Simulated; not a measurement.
# RbIO3 (R3m): H_i (bond centre, by O), q = 0, part 2 of 2

Wanted: the geometry of H_i (bond centre, by O) at charge 0 in RbIO3 (R3m), and the states that it brings. We take a cell of 60 host atoms with 1 H put in.

Plane-wave PAW DFT, PBEsol; relaxation and single points of a defect supercell.

So far: The starting structure; Relaxing the atoms, PBEsol.

### 2. Relaxing the atoms, PBEsol (continued)

Level of this step: plane-wave PAW DFT, PBEsol; relaxation of all atoms of a defect supercell.

The steps of the relaxation (22 of 30):

```
step  energy less that of the first step (eV)  largest force component (eV/Å)
   1                                   0.0000                        111.4188
   2                                 -23.5480                         26.6759
   4                                 -31.7049                          3.4805
   5                                 -32.3606                          1.8144
   7                                 -32.5427                          1.8686
   8                                 -32.6961                          0.8351
   9                                 -32.7927                          0.5644
  11                                 -33.0314                          0.3126
  12                                 -32.9743                          2.2253
  13                                 -33.0883                          0.3103
  15                                 -33.1925                          0.6172
  16                                 -33.2466                          0.7392
  18                                 -33.2964                          0.3512
  19                                 -33.3092                          0.1244
  20                                 -33.2723                          0.2551
  22                                 -33.3335                          0.0974
  23                                 -33.3393                          0.2138
  24                                 -33.3433                          0.1482
  26                                 -33.3500                          0.1016
  27                                 -33.3515                          0.0564
  29                                 -33.3524                          0.0213
  30                                 -33.3524                          0.0111
```

Relaxation steps 7, 12, 20 were tried and not accepted.

The atoms that moved most (Å, from the sites as typed, ahead of the random displacement, the mean shift of all atoms taken out):

| atom | dx | dy | dz | length |
| --- | --- | --- | --- | --- |
| H61 | 0.594 | 0.639 | -1.174 | 1.462 |
| O14 | -0.023 | 0.500 | -0.352 | 0.612 |
| O23 | -0.123 | 0.335 | -0.312 | 0.473 |
| I11 | 0.074 | -0.236 | 0.112 | 0.272 |
| O24 | -0.106 | 0.008 | 0.197 | 0.224 |
| O29 | 0.053 | -0.197 | 0.084 | 0.221 |
| O52 | 0.095 | 0.028 | -0.177 | 0.203 |
| O58 | -0.061 | 0.130 | -0.103 | 0.177 |

The largest force component ends at 0.0111 eV/Å, within the tolerance of 0.02 eV/Å. The energy fell by 33.35 eV, counted from the randomly displaced start.

Neighbours of H61 at the end:

```
atom  distance (Å)
 O23         0.985
 O14         1.945
 O43         2.397
 I11         2.456
 I40         2.578
Rb32         2.754
 Rb1         2.801
 O29         3.221
 O58         3.233
```

Among the bonds that opened: O23–I11 1.83 to 2.55 Å.

### 3. Levels and charges at this geometry

Defect states can disperse in a cell of this size, so the energy is taken again at a 2×2×2 shifted mesh, on the relaxed structure. This run also reports how far each state near the gap is spread, and the spin density at the nuclei.

The sampling is now a 2×2×2 shifted mesh.

File q0_M1.point/input.yaml:

```yaml
crystal:
  checkpoint: "../q0_M1.relax.run"
  host: checkpoint
basis:
  ecutwfc: 420
  xc_grid: 2
hamiltonian:
  xc: pbesol
kpoints:
  mp_grid: { grid: [2, 2, 2], shift: [0.5, 0.5, 0.5] }
magnetization:
  spin_polarized: true
  initial_magnetization: 1
  spin_locking: { lock_magnetization: hard }
scf:
  occupations: { method: fermi_dirac, width: 0.01 }
  max_iter: 80
output:
  forces: true
  eigenvalues: true
  charged_corrections:
    epsilon: [4.11, 4.11, 3.51]
    static_epsilon: [9.15, 9.15, 7.48]
    defect_position: [0.509396, 0.436964, 0.317734]
  eigenstates: { localisation: true }
  populations: true
  efg: {}
checkpoint:
  read: "../q0_M1.relax.run"
  write: "../q0_M1.point.run"
  compress: false
  write_wavefunctions: false
  write_every: 100000
```

Command:

```
$ dft run input.yaml --threads 4 --pin off --max-ram 7536MiB --backend cpu --events-out ev --progress --plain --runs-dir out
```

Numbers of over 12 decimals in the logs are rounded to 6 here.

The program printed:

```text
[...]
crystal.checkpoint: the structure is that of <dir>, a `relax` run, at its step 30: its result, under pbesol at a charge of 0 e; 61 atoms read, 0 with a starting moment; crystal.structure_sha256 for this input is
Rb, I: output.efg is read without spin–orbit coupling, which moves field gradients at and beside such atoms by some per cent and up to a factor of two; PAW files take it under magnetization.noncollinear and magnetization.spin_orbit
[...]
Crystal: 61 atoms, lattice volume = 1080.247 Å³
Basis set: ecut = 420 eV, 21113 PW (Γ), exchange–correlation on 144×144×180 points (8 copies of the dense FFT grid, shifted against one another)
Bands: 326, of which v1, the nominal top of the filled ones, is band 265 counted from 1 (264 counted from 0)
Symmetry: 1 space group operations
[...]
k-points: 4 of 8 (time reversal used)
[...]
Stability of the state it starts from, as read at its close in the collinear treatment: not read negative (Ritz values of 1 − χ₀K, real part plus size of imaginary part, from 1.1 to 1.3, by its mixing steps under no symmetry); [...]
Starting moments: Σ|m| = 1 μB on 61 of 61 sites; this step starts from the density that it was given
[...]
iter 1 solved again at ethr=3.20e-6 eV; its pass at ethr=3.10e-3 eV (dr2=1.69e-2 eV) is discarded
[...]
SCF iter  10: F=-147964.619921 eV  HF=-147964.619921 eV  |F-HF|=1.11e-9  |Δ(HF+E_count)|=  3.78e-10  Δρ=3.74e-7 (↑3.74e-7 ↓3.35e-7)  dr2=5.23e-9  dr2_m=1.13e-10  M=1.000 μB ∫|m|=1.061 μB  ethr=5.30e-12  ⟨swp⟩=2.2  Hψ=6849  notcnv=0
SCF 1 converged in 10 iterations: F = -147964.619921 eV  dr2 = 5.23e-9
[...]
SCF converged after 10 iterations
[...]
an eigenvalue changed by more than its tolerance at an iteration that met the thresholds in force, so the SCF went on 1 time: the last check was not made
the last check of whether an eigenvalue changes by more than its tolerance under the output density was not made (no_room)
Magnetization: 1.0000 μB (265.0000 up, 264.0000 down)
Absolute magnetization: 1.0622 μB (∫|ρ↑−ρ↓|, with the PAW one-centre terms)
[...]
Per-site moments (μB) at R_I (Å): [(0.000326603, 1.155508), (0.000204031, 1.231556), (0.000703899, 1.240270), [... 58 left out ...]
Free energy (F): -147964.619921 eV
[...]
Internal energy: -147964.619921 eV  (E = F + TS)
E sigma→0 (E₀):  -147964.619921 eV
Fermi energy:    7.118614 (↑ 7.750712, ↓ 6.503709) eV
[...]
--- Forces (eV/Å), atoms counted from 1 ---
  atom   1  Rb    -0.00324004     0.01240019    -0.00940174
  atom   2  Rb     0.00022389    -0.01362546     0.00301755
  [... 1 atom left out ...]
  atom   4  Rb     0.00967139     0.00628928    -0.00221967
  atom   5  Rb    -0.00033804     0.00456944    -0.00787007
  [... 5 atoms left out ...]
  atom  11  I     -0.02068614     0.10683268    -0.05433802
  [... 2 atoms left out ...]
  atom  14  O     -0.03394449    -0.04673158     0.07704217
  [... 2 atoms left out ...]
  atom  17  O      0.01844455    -0.01908207     0.00177807
  [... 5 atoms left out ...]
  atom  23  O      0.00593250    -0.14746203     0.02515373
  [... 5 atoms left out ...]
  atom  29  O      0.05203554     0.02287289     0.04674503
  atom  30  O     -0.02361710    -0.01771488    -0.00558212
  [... 1 atom left out ...]
  atom  32  Rb     0.00258485     0.00854697     0.00046244
  [... 28 atoms left out ...]
  atom  61  H     -0.02950638     0.02556747     0.01443929
  max |Σ_I F_I| component: 6.79e-5 eV/Å
--- PAW observables at the nuclei: V_zz in 10²¹ V/m², potentials from the cell's mean, atoms counted from 1 ---
  [... 6 lines on atoms farther from the defect left out ...]
  atom   4  Rb V_zz =    -1.275805   η = 0.4173   by run symmetry: allowed
            electrostatic potential = -5307.698258 V   contact ρ = 361341.283751 e/Å³   contact ρ_s (e/Å³): all electrons +0.018722, valence +0.018642
  atom   5  Rb V_zz =    -0.587913   η = 0.3410   by run symmetry: allowed
[...]
atom  11  I  V_zz =   -72.961379   η = 0.6327   by run symmetry: allowed
[...]
atom  14  O  V_zz =   +14.247806   η = 0.0956   by run symmetry: allowed
[...]
atom  17  O  V_zz =   +13.798651   η = 0.0706   by run symmetry: allowed
[...]
atom  23  O  V_zz =   -10.390964   η = 0.6770   by run symmetry: allowed
[...]
atom  29  O  V_zz =   +14.685193   η = 0.0248   by run symmetry: allowed
[...]
atom  30  O  V_zz =   +13.633809   η = 0.0644   by run symmetry: allowed
[...]
atom  32  Rb V_zz =    -1.764735   η = 0.2436   by run symmetry: allowed
[...]
atom  61  H  V_zz =    +3.714957   η = 0.0742   by run symmetry: allowed
[...]
--- Band table (eV; the first three rows and the last of 8) ---
[...]
[... further k-points left out ...]
--- Löwdin populations: 61 sites ---
  site symbol       q [e]    m [muB]
     0     Rb      8.2226     0.0011
     1     Rb      8.2249    -0.0001
  [... 1 atom left out ...]
     3     Rb      8.2234     0.0008
     4     Rb      8.2239    -0.0003
  [... 5 atoms left out ...]
    10      I     15.1427     0.4450
  [... 2 atoms left out ...]
    13      O      6.8503     0.1142
  [... 2 atoms left out ...]
    16      O      6.8956     0.0053
  [... 5 atoms left out ...]
    22      O      6.8377     0.1056
  [... 5 atoms left out ...]
    28      O      6.8541     0.1284
    29      O      6.9042     0.0048
  [... 1 atom left out ...]
    31     Rb      8.2219     0.0002
  [... 28 atoms left out ...]
    60      H      0.6678    -0.0009
  spilling = 0.009617 (of n_electrons = 529.000000)
```

Wall time 4 min (4 threads of Arm Neoverse V2, shared host); peak memory 6.6 GiB.

In the SCF lines HF is the Harris–Foulkes energy and dr2 the Hartree energy of the density residual, in eV; the loop may stop once dr2 is under the threshold and the program's other checks hold. Hψ counts applications of the Hamiltonian.

Under PBEsol at a 2×2×2 shifted mesh the largest force component on this structure is 0.15 eV/Å, so it isn't at rest in these settings.

States next to the filling edge at the first k-point, on the run's own zero (eigenstates.tsv). The participation number counts the atoms that a state is spread over, of 61; bands count from 0.

| spin | band | energy (eV) | occupation | participation | largest share on | share |
| --- | --- | --- | --- | --- | --- | --- |
| down | 258 | 5.096 | 1.00 | 30.0 | O52 | 0.08 |
| down | 259 | 5.144 | 1.00 | 24.2 | O58 | 0.11 |
| down | 260 | 5.166 | 1.00 | 31.2 | O52 | 0.07 |
| down | 261 | 5.278 | 1.00 | 36.1 | O26 | 0.05 |
| down | 262 | 5.388 | 1.00 | 31.1 | O52 | 0.10 |
| down | 263 | 5.599 | 1.00 | 16.7 | O52 | 0.13 |
| down | 264 | 7.480 | 0.00 | 5.7 | I11 | 0.36 |
| down | 265 | 8.556 | 0.00 | 37.9 | I11 | 0.06 |
| down | 266 | 8.832 | 0.00 | 39.0 | I41 | 0.05 |
| down | 267 | 9.054 | 0.00 | 35.9 | I9 | 0.06 |
| down | 268 | 9.197 | 0.00 | 33.0 | I11 | 0.08 |
| up | 259 | 5.115 | 1.00 | 26.7 | O58 | 0.11 |
| up | 260 | 5.146 | 1.00 | 31.1 | O52 | 0.08 |
| up | 261 | 5.252 | 1.00 | 34.3 | O52 | 0.07 |
| up | 262 | 5.362 | 1.00 | 33.5 | O52 | 0.09 |
| up | 263 | 5.508 | 1.00 | 23.5 | O52 | 0.10 |
| up | 264 | 6.990 | 1.00 | 6.2 | I11 | 0.34 |
| up | 265 | 8.521 | 0.00 | 34.5 | I11 | 0.08 |
| up | 266 | 8.805 | 0.00 | 38.6 | I11 | 0.05 |
| up | 267 | 9.034 | 0.00 | 37.2 | I38 | 0.05 |
| up | 268 | 9.153 | 0.00 | 31.5 | I11 | 0.09 |
| up | 269 | 9.453 | 0.00 | 36.6 | I12 | 0.06 |

Under PBEsol at the first k-point of a 2×2×2 shifted mesh, the highest filled state is spin up, spread over 6 of 61 atoms, and the lowest empty one, 0.49 eV above it, is spin down, spread over 6 of 61 atoms.

Valence electrons by atom (Löwdin), nearest atoms first, with the excess over far atoms of the same element, which can also hold differences between inequivalent host sites (the log counts sites from 0):

| atom | distance from the centre (Å) | electrons | excess |
| --- | --- | --- | --- |
| I11 | 1.17 | 15.143 | 0.512 |
| O23 | 1.38 | 6.838 | -0.070 |
| H61 | 1.46 | 0.668 | - |
| O14 | 1.92 | 6.850 | -0.057 |
| O29 | 2.27 | 6.854 | -0.053 |
| O17 | 2.82 | 6.896 | -0.012 |
| O30 | 2.83 | 6.904 | -0.003 |
| Rb5 | 3.31 | 8.224 | -0.002 |

The largest moments in the atoms' spheres: O29 0.10, O14 0.10, I11 0.10, O24 0.05, O23 0.04, O52 0.02 μB.

Contact couplings A = (2/3) μ0 ge μB gN μN ρs / (2S h), for each element's most abundant magnetic isotope:

| atom | isotope | distance from the centre (Å) | contact spin density (e/Å³) | A (MHz) |
| --- | --- | --- | --- | --- |
| I40 | 127I | 3.66 | 1.38 | 184.6 |
| O24 | 17O | 3.69 | 0.803 | -72.1 |
| I42 | 127I | 5.48 | 0.362 | 48.4 |
| I11 | 127I | 1.17 | -0.309 | -41.2 |
| O23 | 17O | 1.38 | 0.323 | -29.0 |
| O17 | 17O | 2.82 | 0.197 | -17.7 |
| I9 | 127I | 4.63 | 0.132 | 17.7 |
| I10 | 127I | 4.61 | -0.121 | -16.1 |
| O52 | 17O | 5.53 | 0.145 | -13.0 |
| O14 | 17O | 1.92 | 0.110 | -9.9 |

From the caveats of place-levels on the PBEsol run of this state at a 2×2×2 shifted mesh, each cut to its opening words:

- charge 0 (1 μB): its sublattices stand up to 0.0127 Å off the host's, which by the two runs' forces adds about +0.02 eV to its energy against the host's, and moves the band [...]

### 4. What came out

```json
{
  "charge": "0",
  "total moment": "1.00 μB, locked in the input",
  "energy gained in the first finished relaxation of this state as set up": "33.35 eV, from the start as set up",
  "largest displacement from the places given at the start": "1.46 Å",
  "neighbours of H61": "O 0.98, O 1.94, O 2.40, I 2.46, I 2.58, Rb 2.75, Rb 2.80 Å",
  "highest filled state at the first k-point": "spin up, spread over 6 of 61 atoms",
  "lowest empty state at the first k-point": "0.49 eV above it, spin down, spread over 6 of 61 atoms",
  "largest contact hyperfine coupling": "185 MHz (127I, I40)"
}
```

What this shows: At charge 0 the cell relaxes by 33.35 eV from its start (a figure that depends in part on that start) in its first finished relaxation; after the last one (PBEsol) atoms stand up to 1.46 Å from the places given at the start; at the first k-point the highest filled state is spread over 6 of 61 atoms and the lowest empty one lies 0.49 eV above it. place-levels (PBEsol) holds charge 0 at 1 μB, and puts (+1/0) at 1.96 eV (no change of the lowest state) and (0/−1) at 1.73 eV (no change of the lowest state) above the valence top, with a gap of 2.45 eV. The energy fell by 33.352 eV from the randomly displaced start; against the sites as typed, H61 ends farthest off, by 1.46 Å, once the mean shift is taken out. H61 ends 1.46 Å from where it was put, so the defect's name tells the start alone. Keep in mind: PBEsol makes the gap too small and tends to spread out bound carriers; spin–orbit coupling, which can matter with heavy atoms, is left out; force components of up to 0.15 eV/Å remain in a run at the final settings.

[Logs are printed without paths, hosts, clocks, repeated set-up lines and the standing remarks that a program may print on its own settings, such as how far it seeks lower states.]

[Hosts, paths, dates, database ids (printed as entryN), source tags and the programs' standing remarks are cut or masked in the printed files.]

[A defect's name tells the site on which it was built; relaxed atoms can leave that site.]

[For some hosts the program warned that the k-mesh of the response run may be too coarse for force constants and the static dielectric constant; such warnings are not shown here.]
